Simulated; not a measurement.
# The antisite Ga_Al (site 1) in Al3GaN4 (Pm) at charge −1, part 2 of 3

How does the lattice of Al3GaN4 (Pm) respond to Ga_Al (site 1) at charge −1, and which states lie at the filling edge? The model is a cell of 96 host atoms with 1 Al taken out and 1 Ga put in.

Plane-wave PAW DFT, PBEsol and r2SCAN; relaxation and single points of a defect supercell at fixed charge in a uniform background.

So far: Starting point; Relaxation, PBEsol.

**3. Levels and charges at this geometry**

Level of this step: plane-wave PAW DFT, PBEsol; single point of a charged defect supercell on the structure relaxed with PBEsol.

Defect states can disperse in a cell of this size, so the energy is taken again at a 2×2×2 shifted mesh, on the relaxed structure. This run also reports how far each state near the gap is spread, and the spin density at the nuclei.

The sampling is now a 2×2×2 shifted mesh.

File qm1_M1.point/input.yaml:

```yaml
crystal:
  checkpoint: "../qm1_M1.relax.run"
  host: checkpoint
total_charge: -1
basis:
  ecutwfc: 420
  xc_grid: 2
hamiltonian:
  xc: pbesol
kpoints:
  mp_grid: { grid: [2, 2, 2], shift: [0.5, 0.5, 0.5] }
magnetization:
  spin_polarized: true
  initial_magnetization: 1
  spin_locking: { lock_magnetization: hard }
scf:
  occupations: { method: fermi_dirac, width: 0.01 }
  max_iter: 80
output:
  forces: true
  eigenvalues: true
  charged_corrections:
    epsilon: [4.99, 4.79, 4.8]
    static_epsilon: [9.98, 8.63, 8.67]
    defect_position: [0.50046, 0.5, 0.417403]
  eigenstates: { localisation: true }
  populations: true
  efg: {}
  band_densities: [{ bands: [v1, v1] }, { bands: [c1, c1] }]
  write_density: true
  write_potential: true
  volumetric_format: npy
checkpoint:
  read: "../qm1_M1.relax.run"
  write: "../qm1_M1.point.run"
  compress: false
  write_wavefunctions: false
  write_every: 100000
```

Run with:

```
> dft run input.yaml --threads 4 --pin off --max-ram 7536MiB --backend cpu --events-out ev --progress --plain --runs-dir out
```

Numbers of over 12 decimals in the logs are rounded to 6 here.

The log of the run:

```text
[...]
crystal.checkpoint: the structure is that of <dir>, a `relax` run, at its step 5: its result, under pbesol at a charge of -1 e; 96 atoms read, 0 with a starting moment; crystal.structure_sha256 for this input is
[...]
Crystal: 96 atoms, lattice volume = 1026.364 Å³
Basis set: ecut = 420 eV, 20007 PW (Γ), exchange–correlation on 144×128×150 points (8 copies of the dense FFT grid, shifted against one another)
Bands: 354, of which v1, the nominal top of the filled ones, is band 258 counted from 1 (257 counted from 0)
Symmetry: 1 space group operations
[...]
k-points: 4 of 8 (time reversal used)
[...]
Stability of the state it starts from, as read at its close in the collinear treatment: not read negative (Ritz values of 1 − χ₀K, real part plus size of imaginary part, from 1.1 to 1.6, by its mixing steps under no symmetry); [...]
Starting moments: Σ|m| = 1 μB on 96 of 96 sites; this step starts from the density that it was given
[...]
iter 1 solved again at ethr=1.25e-7 eV; its pass at ethr=3.10e-3 eV (dr2=6.46e-4 eV) is discarded
[...]
SCF iter   6: F=-85293.184681 eV  HF=-85293.184681 eV  |F-HF|=1.03e-8  |Δ(HF+E_count)|=   2.92e-9  Δρ=5.85e-7 (↑5.85e-7 ↓4.94e-7)  dr2=1.04e-8  dr2_m=2.21e-10  M=1.000 μB ∫|m|=1.038 μB  ethr=1.31e-11  ⟨swp⟩=6.1  Hψ=12787  notcnv=0
SCF 1 converged in 6 iterations: F = -85293.184681 eV  dr2 = 1.04e-8
[...]
SCF converged after 6 iterations
[...]
Magnetization: 1.0000 μB (258.0000 up, 257.0000 down)
Absolute magnetization: 1.0186 μB (∫|ρ↑−ρ↓|, with the PAW one-centre terms)
[...]
Per-site moments (μB) at R_I (Å): [(0.00076794, 0.774951), (0.000676933, 0.779764), (0.000662077, 0.781699), [... 93 left out ...]
Free energy (F): -85293.184681 eV
[...]
Internal energy: -85293.184681 eV  (E = F + TS)
E sigma→0 (E₀):  -85293.184681 eV
Fermi energy:    11.965974 (↑ 12.180153, ↓ 9.807981) eV
[...]
--- Forces (eV/Å), atoms counted from 1 ---
  atom   1  Al     0.00111336    -0.00595607    -0.00641905
  atom   2  Al    -0.00171289    -0.00153854    -0.00530429
  [... 20 atoms left out ...]
  atom  23  N      0.00110118     0.01339570    -0.00215690
  [... 1 atom left out ...]
  atom  25  Al     0.00002345    -0.00621879     0.00005858
  [... 40 atoms left out ...]
  atom  66  Ga     0.00220075     0.00102084    -0.00292186
  [... 1 atom left out ...]
  atom  68  Ga     0.00385813     0.00143090    -0.00227197
  atom  69  N     -0.00038320    -0.00893120    -0.00376041
  [... 3 atoms left out ...]
  atom  73  Al    -0.00178459    -0.00577767    -0.00061197
  [... 1 atom left out ...]
  atom  75  Al    -0.00250413    -0.00039925     0.00195983
  [... 2 atoms left out ...]
  atom  78  N     -0.00613997    -0.00543449     0.00294110
  [... 5 atoms left out ...]
  atom  84  Ga    -0.00137563    -0.00138082    -0.00390522
  atom  85  N      0.00199015    -0.00719901     0.00260590
  [... 11 atoms left out ...]
  max |Σ_I F_I| component: 1.92e-4 eV/Å
--- PAW observables at the nuclei: V_zz in 10²¹ V/m², potentials from the cell's mean, atoms counted from 1 ---
  [... 44 lines on atoms farther from the defect left out ...]
  atom  23  N  V_zz =    -1.843836   η = 0.1952   by run symmetry: allowed
            electrostatic potential = -516.544482 V   contact ρ = 1403.951645 e/Å³   contact ρ_s (e/Å³): all electrons +0.705363, valence +0.704895
  [... 2 lines on atoms farther from the defect left out ...]
  atom  25  Al V_zz =    +0.406117   η = 0.0773   by run symmetry: allowed
[...]
atom  66  Ga V_zz =    -0.501779   η = 0.7669   by run symmetry: allowed
[...]
atom  68  Ga V_zz =    +1.122423   η = 0.2900   by run symmetry: allowed
[...]
atom  69  N  V_zz =    -1.860202   η = 0.8541   by run symmetry: allowed
[...]
atom  73  Al V_zz =    +0.432002   η = 0.2867   by run symmetry: allowed
[...]
atom  75  Al V_zz =    +0.396026   η = 0.0914   by run symmetry: allowed
[...]
atom  78  N  V_zz =    +1.945369   η = 0.0545   by run symmetry: allowed
[...]
atom  84  Ga V_zz =    +1.142746   η = 0.2740   by run symmetry: allowed
[...]
atom  85  N  V_zz =    -1.871999   η = 0.8327   by run symmetry: allowed
[...]
F Makov-Payne    = n/a  (the rows are of the electrons' constant alone; dft place-levels tells what screens the charge)
[...]
--- Band table (eV; the first three rows and the last of 8) ---
[...]
[... further k-points left out ...]
--- Löwdin populations: 96 sites ---
  site symbol       q [e]    m [muB]
     0     Al      1.9252     0.0067
     1     Al      1.9237     0.0076
  [... 20 atoms left out ...]
    22      N      5.8055     0.0193
  [... 1 atom left out ...]
    24     Al      1.9211     0.0070
  [... 40 atoms left out ...]
    65     Ga     12.2885     0.0147
  [... 1 atom left out ...]
    67     Ga     12.2937     0.0159
    68      N      5.8705     0.0121
  [... 3 atoms left out ...]
    72     Al      1.9200     0.0068
  [... 1 atom left out ...]
    74     Al      1.9278     0.0063
  [... 2 atoms left out ...]
    77      N      5.9420     0.0119
  [... 5 atoms left out ...]
    83     Ga     12.2937     0.0159
    84      N      5.8705     0.0121
  [... 11 atoms left out ...]
  spilling = 0.005379 (of n_electrons = 515.000000)
--- Band densities, each state counted as filled ---
  window                                       electrons  max residual (eV)  cut levels
  bands: [v1, v1]                    1.000000 + 1.000000             1.4e-4           0
  bands: [c1, c1]                    1.000000 + 1.000000             1.2e-4           0
```

Elapsed: 5.7 min, on 4 threads of Arm Neoverse V1, shared host; peak memory 4.7 GiB; 22 min of CPU time.

In the SCF lines HF is the Harris–Foulkes energy and dr2 the Hartree energy of the density residual, in eV; the loop may stop once dr2 is under the threshold and the program's other checks hold. Hψ counts applications of the Hamiltonian.

Under PBEsol at a 2×2×2 shifted mesh the largest force component on this structure is 0.02 eV/Å.

From eigenstates.tsv, first k-point; energies on the run's zero. The participation number counts the atoms that a state is spread over, of 96; bands count from 0.

| spin | band | energy (eV) | occupation | participation | largest share on | share |
| --- | --- | --- | --- | --- | --- | --- |
| down | 251 | 7.359 | 1.00 | 56.1 | N79 | 0.03 |
| down | 252 | 7.382 | 1.00 | 46.0 | N71 | 0.04 |
| down | 253 | 7.412 | 1.00 | 45.9 | N23 | 0.04 |
| down | 254 | 7.436 | 1.00 | 57.8 | N23 | 0.03 |
| down | 255 | 7.605 | 1.00 | 59.7 | N23 | 0.03 |
| down | 256 | 7.624 | 1.00 | 53.5 | N23 | 0.04 |
| down | 257 | 11.978 | 0.00 | 85.6 | N23 | 0.02 |
| down | 258 | 12.446 | 0.00 | 87.3 | Al18 | 0.02 |
| down | 259 | 12.729 | 0.00 | 87.7 | Ga66 | 0.02 |
| down | 260 | 12.885 | 0.00 | 91.7 | Ga66 | 0.02 |
| down | 261 | 12.985 | 0.00 | 87.4 | Ga66 | 0.02 |
| up | 252 | 7.365 | 1.00 | 46.5 | N71 | 0.04 |
| up | 253 | 7.395 | 1.00 | 46.1 | N23 | 0.04 |
| up | 254 | 7.421 | 1.00 | 58.0 | N23 | 0.03 |
| up | 255 | 7.590 | 1.00 | 59.8 | N23 | 0.03 |
| up | 256 | 7.608 | 1.00 | 53.8 | N23 | 0.04 |
| up | 257 | 11.937 | 1.00 | 85.5 | N23 | 0.02 |
| up | 258 | 12.406 | 0.00 | 87.3 | Al18 | 0.02 |
| up | 259 | 12.690 | 0.00 | 87.6 | Ga66 | 0.02 |
| up | 260 | 12.851 | 0.00 | 91.2 | Ga66 | 0.02 |
| up | 261 | 12.938 | 0.00 | 88.6 | Ga66 | 0.02 |
| up | 262 | 12.978 | 0.00 | 84.2 | N15 | 0.02 |

Under PBEsol at the first k-point of a 2×2×2 shifted mesh, the highest filled state is spin up, spread over 86 of 96 atoms, and the lowest empty one, 0.04 eV above it, is spin down, spread over 86 of 96 atoms.

Löwdin populations of the atoms near the centre, and their excess over far atoms of the same element, which can also hold differences between inequivalent host sites (the log counts sites from 0):

| atom | distance from the centre (Å) | electrons | excess |
| --- | --- | --- | --- |
| Ga66 | 0.01 | 12.289 | -0.010 |
| N69 | 1.94 | 5.870 | -0.068 |
| N85 | 1.94 | 5.870 | -0.068 |
| N78 | 1.95 | 5.942 | 0.003 |
| N23 | 1.95 | 5.806 | -0.133 |
| Al73 | 3.11 | 1.920 | -0.007 |
| Ga84 | 3.11 | 12.294 | -0.005 |
| Ga68 | 3.11 | 12.294 | -0.005 |

The atoms' spheres hold 0.49 of the 1 μB, none over 0.02 μB.

Isotropic hyperfine couplings from the contact spin densities (Fermi contact term with core polarisation, no dipolar part), the largest:

| atom | isotope | distance from the centre (Å) | contact spin density (e/Å³) | A (MHz) |
| --- | --- | --- | --- | --- |
| Ga4 | 69Ga | 5.41 | 1.01 | 160.9 |
| Ga36 | 69Ga | 3.13 | 0.998 | 159.1 |
| Ga20 | 69Ga | 3.13 | 0.997 | 158.9 |
| Ga28 | 69Ga | 5.40 | 0.988 | 157.4 |
| Ga44 | 69Ga | 5.40 | 0.986 | 157.2 |
| Ga68 | 69Ga | 3.11 | 0.974 | 155.2 |
| Ga84 | 69Ga | 3.11 | 0.973 | 155.1 |
| Ga52 | 69Ga | 5.40 | 0.951 | 151.5 |
| Ga12 | 69Ga | 6.98 | 0.950 | 151.4 |
| Ga92 | 69Ga | 5.39 | 0.944 | 150.5 |

Spin density in the ac plane at fractional y = 0.500, through the centre, with atoms of Al and N and Ga within 0.45 Å of it.

Ten even steps from '_' (-0.53 × 1e-2 e/Å³) to '@' (2.11 × 1e-2 e/Å³), each cell a mean:
```
::..::::::::::::--::::::::::::..::::::::::::--::::::::::
::::::::::::::==##**--::::::::::::::::::::==##**--::::::
::::::::::::::--####--::..::::::::::::::::--%%##--::..::
::::::::::::::::::::::::::::::::::::::::::::::::::::::::
::::::::::::::::::::::::::::::::::::::::::::::::::::::::
::::::::::::::::::::::::::::::::::::::----::::::::::::::
::::::::::::::::::::::::::::::::::::::::::::::::::::::::
::::::::::::::::::::::::::::::::::::::::::::::::::::::::
::::::::::::::::::::::::::::::::::::::::::::::::::::::::
--++==--::::::::::::::::::::==##==::::::::::::::::::::::
--====::::::::::::::::::::::--##**::::::::::::::::::::::
::::::::::::::::::::::::::::::::::::::::::..::::::::::::
::..::::::::::::----::::::::::::::::::::::::--::::::::::
::::::::::::::--##@@==..::..__::::::::::::==##++--::::::
::::::::::::::--%%@@==..::::..::::::::::::--####--::..::
::::::::::::::::::--::::::::::::::::::::::::::::::::::::
::::::::::::::::::::::::::::::::::::::::::::::::::::::::
::::::::::::::::::::::::::::::::::::::::::::::::::::::::
::::::::::::::::::::::::::::::::::::::::::::::::::::::::
::::::::::::::::::::::::::::::::::::::::::::::::::::::::
::::::::::::::::::::::::::::::::::::::::::::::::::::::::
--++==::::::::::::::::::::::--++==::::::::::::::::::::::
--==--::::::::::::::::::::::--==--::::::::::::::::::::::
::::::::::::::..::::::::::::::::::::::::::..::::::::::::
```
Columns run along a (10.1 Å), rows up along c (10.8 Å). Atoms in or near the plane, at fractional coordinates: Al at (0.25, 0.08), Al at (0.00, 0.42), N at (0.06, 0.08), N at (0.31, 0.42), Al at (0.25, 0.58), Al at (0.00, 0.92), N at (0.06, 0.58), N at (0.31, 0.92), Al at (0.75, 0.08), Ga at (0.50, 0.42), N at (0.56, 0.08), N at (0.81, 0.42), Al at (0.75, 0.58), Al at (0.50, 0.92) and more.

Electrostatic potential energy in the ac plane at fractional y = 0.500, through the centre, with atoms of Al and N and Ga within 0.45 Å of it. With pseudopotentials it is smooth inside the atoms' cores, unlike the true potential.

Ten even steps from '_' (-43 eV) to '@' (12 eV), each cell a mean:
```
****%%@@@@@@@@##====##%%##******##@@@@@@@@##====##%%##**
%%****%%@@@@@@==____==%%**##%%##**%%@@@@@@==____==##**##
##**##%%@@@@@@**::..**%%**####**##@@@@@@@@**....**%%**##
**##%%@@@@@@@@@@%%%%@@@@%%##**##%%@@@@@@@@@@%%%%@@@@%%##
@@@@@@@@@@@@@@@@@@@@@@@@@@@@@@@@@@@@@@@@@@@@@@@@@@@@@@@@
@@@@@@@@@@@@@@@@@@@@@@@@@@@@@@@@@@@@@@@@@@@@@@@@@@@@@@@@
@@@@@@@@@@@@@@@@@@@@@@@@@@@@@@@@@@@@@@@@@@@@@@@@@@@@@@@@
@@@@@@@@@@%%%%%%%%@@@@@@@@@@@@@@@@@@@@@@%%%%%%@@@@@@@@@@
%%++++%%%%##******%%@@@@@@@@%%====##%%##******%%@@@@@@@@
==____==##**##%%##**%%@@@@@@==____==##**##%%##**%%@@@@@@
++....**%%**####**##@@@@@@@@**::..**%%**####**##@@@@@@@@
####%%@@@@%%######%%@@@@@@%%####%%@@@@%%######%%@@@@@@%%
****%%@@@@@@@@##==++%%%%**++++**##@@@@@@@@##====##%%##**
%%##**%%@@@@@@--____++##++++++++**@@@@@@@@==____==##**##
##**##%%@@@@@@++..::**%%++++++++**@@@@@@@@**..::**%%**##
**##%%@@@@@@@@@@%%%%@@@@%%****##%%@@@@@@@@@@%%%%@@@@%%##
@@@@@@@@@@@@@@@@@@@@@@@@@@@@@@@@@@@@@@@@@@@@@@@@@@@@@@@@
@@@@@@@@@@@@@@@@@@@@@@@@@@@@@@@@@@@@@@@@@@@@@@@@@@@@@@@@
@@@@@@@@@@@@@@@@@@@@@@@@@@@@@@@@@@@@@@@@@@@@@@@@@@@@@@@@
@@@@@@@@@@@@%%%%%%@@@@@@@@@@@@@@@@@@@@@@%%%%%%@@@@@@@@@@
%%++++%%%%##******%%@@@@@@@@%%++++%%%%##******%%@@@@@@@@
==____==##**##%%##**%%@@@@@@==____==##**##%%##**%%@@@@@@
**....++%%**####**##@@@@@@@@**....**%%**####**##@@@@@@@@
%%##%%@@@@%%##**##%%@@@@@@%%%%####@@@@%%##**##%%@@@@@@%%
```
Columns run along a (10.1 Å; values clipped at the 3rd and 97th percentile), rows up along c (10.8 Å). Atoms in or near the plane, at fractional coordinates: Al at (0.25, 0.08), Al at (0.00, 0.42), N at (0.06, 0.08), N at (0.31, 0.42), Al at (0.25, 0.58), Al at (0.00, 0.92), N at (0.06, 0.58), N at (0.31, 0.92), Al at (0.75, 0.08), Ga at (0.50, 0.42), N at (0.56, 0.08), N at (0.81, 0.42), Al at (0.75, 0.58), Al at (0.50, 0.92) and more.

(Continued in part 3 of 3.)

[Logs are printed without paths, hosts, clocks, repeated set-up lines and the standing remarks that a program may print on its own settings, such as how far it seeks lower states.]

[Hosts, paths, dates, database ids (printed as entryN), source tags and the programs' standing remarks are cut or masked in the printed files.]

[A defect's name tells the site on which it was built; relaxed atoms can leave that site.]

[For some hosts the program warned that the k-mesh of the response run may be too coarse for force constants and the static dielectric constant; such warnings are not shown here.]
